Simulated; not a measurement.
## Bands by layer and vacuum level of the (100) face of CsCl-type CaIn (slab Ca4In3)

How far below the vacuum do the levels of the (100) face of CsCl-type CaIn (slab Ca4In3) lie, and where along the normal do they sit? Spin–orbit coupling is left out of the bands unless a step names it.

Calculated with an electronic-structure code; DFT, LDA, plane-wave PAW, default files, scalar-relativistic.

### Step 1. Set-up

The structure is cubic, space group Pm-3m (No. 221). Conventional cell: a = 3.843 Å, b = 3.843 Å, c = 3.843 Å, α = 90.00°, β = 90.00°, γ = 90.00°. In has 8 Ca at 3.33 Å nearest. Ca has 8 In at 3.33 Å nearest. Farther neighbours are not listed.

Structure file:

```cif
data_structure
_symmetry_space_group_name_H-M 'Pm-3m'
_symmetry_Int_Tables_number 221
_cell_length_a 3.8434
_cell_length_b 3.8434
_cell_length_c 3.8434
_cell_angle_alpha 90.000
_cell_angle_beta 90.000
_cell_angle_gamma 90.000
_cell_volume 56.77
loop_
_atom_site_label
_atom_site_type_symbol
_atom_site_symmetry_multiplicity
_atom_site_Wyckoff_symbol
_atom_site_fract_x
_atom_site_fract_y
_atom_site_fract_z
_atom_site_occupancy
In1 In 1 b 0.50000 0.50000 0.50000 1
Ca1 Ca 1 a 0.00000 0.00000 0.00000 1
```

### Step 2. The crystal that the slab is cut from

The crystal itself, as given and without relaxation, is the reference for what the surface changes.

File input.yaml:

```yaml
crystal:
  lattice:
    - [3.84336532, 0.0, 0.0]
    - [0.0, 3.84336532, 0.0]
    - [0.0, 0.0, 3.84336532]
  atoms:
    - { symbol: In, position: [0.5, 0.5, 0.5] }
    - { symbol: Ca, position: [0.0, 0.0, 0.0] }
kpoints:
  mp_grid: { grid: [10, 10, 10] }
scf:
  occupations: { method: fermi_dirac, width: 0.05 }
  n_extra_bands: 12
hamiltonian:
  xc: lda
  pseudopotentials: { kind: paw }
output:
  forces: true
  stress: true
  efg: { contact_densities: true }
  dos:
    projected: true
    de: 0.05
    e_range: [-30, 12]
    nscf_kmesh: { grid: [14, 14, 14] }
```

Command:

```console
$ dft run input.yaml --threads 2 --pin off --max-ram 6144MiB --backend cpu --events-out ev --progress --plain --runs-dir out
```

Planned after this: relaxation; bands by layer; maps in the surface zone. Settings of the main run: cutoff 420 eV, 10×10×1 k-mesh, Fermi-Dirac occupations, smearing width 0.05 eV, photon energies (21.2, 40.8, 60, 1486.7, 9251.7) eV, gaussian fwhm 0.1 eV, lorentzian fwhm at zero 0.05 eV, lorentzian slope 0.05 eV per eV, sample temperature 300 K, light linear, analyser angle 30 deg from the beam (unpolarised) or the polarisation (linear), emission gaussian fwhm 0.8 eV, emission angle 45 deg from the normal, DOS method Gaussian, spectral half width 0.08 eV, supercell matrix ([1, 0, 0], [0, 1, 0], [0, 0, 1]), primitive lattice ([3.843365, 0.0, 0.0], [0.0, 3.843365, 0.0], [0.0, 0.0, 24.530096]) Å, paw.

**Question.** What will these runs give for the work function and states held at the top?

The Fermi level of the (100) face of CsCl-type CaIn (slab Ca4In3) lies 2.85 eV below the vacuum. 2 levels of weight over 0.3 between −3.0 and 2.5 eV at the labelled points keep to the outer layers (over 36 % in the top region, under 6 % in the middle), as surface states do (in so thin a slab a quantum-well level with a node in the middle can look the same); of these the nearest to the zero is at 2.06 eV (M), an empty state that only inverse or two-photon photoemission would see. At 21.2 eV the valence spectrum has its highest listed peaks within 10.8 eV at 0.1 eV (Ca 3d*), 0.6 eV (Ca 3d*) and 1.4 eV (In 5p).

| Item | Value |
| --- | --- |
| work function | 2.85 eV |
| states held at the top | 2.06 eV at M (50 % on each face); 2.06 eV at M (50 % on each face) |

At 1486.7 eV the valence spectrum has its highest listed peak within 13 eV at 1.4 eV (In 5p), and the deeper In 4d line at 14.2 eV is higher still (without the spin–orbit splitting that a measurement shows). The shell named is the one with most of the intensity, cross sections included, not always the one with most states there. In the main run, from 1486.7 eV towards hard X-rays the In 5s share grows by 21 points, as its cross section falls more slowly with photon energy than those of the shells it gains on. The structure comes from a computed Materials Project entry, not from a measurement. Semilocal functionals put filled localised shells such as In 4d too near the top of the filled states. Small or evenly spaced maxima in the DOS and spectra can be ripples of the k-mesh or the slab's few quantum-well levels. Spin–orbit coupling is left out, which matters for the heavy atoms here. The slab's own atoms span 10.9 Å, so bulk bands appear as a few quantum-well levels, and states of the two faces can mix.

Measured cost of this study's runs, whether or not they are used above (LDA, cutoff 420 eV), all on 2 threads of Arm Neoverse V1, shared host:

| run | formula | atoms | k-mesh | dense mesh | wall time |
| --- | --- | --- | --- | --- | --- |
| SCF, fields at the nuclei and DOS | CaIn | 2 | 10×10×10 | 14×14×14 | 6.5 s |
| relaxation of atoms | Ca4In3 | 7 | 8×8×1 | – | 30 s |
| SCF, states at listed k-points, fields at the nuclei and DOS | Ca4In3 | 7 | 10×10×1 | – | 38 s |
| SCF and states at listed k-points | Ca4In3 | 7 | 10×10×1 | – | 35 s |

[Logs are printed without paths, hosts, clocks, repeated set-up lines and the standing remarks that a program may print on its own settings, such as how far it seeks lower states.]

[Hosts, paths, dates, database ids (printed as entryN), source tags and the programs' standing remarks are cut or masked in the printed files.]

[Maps of the electrostatic potential energy from the program leave out the sawtooth potential of an applied field or a dipole correction, so their vacuum need not be flat; work functions include it.]
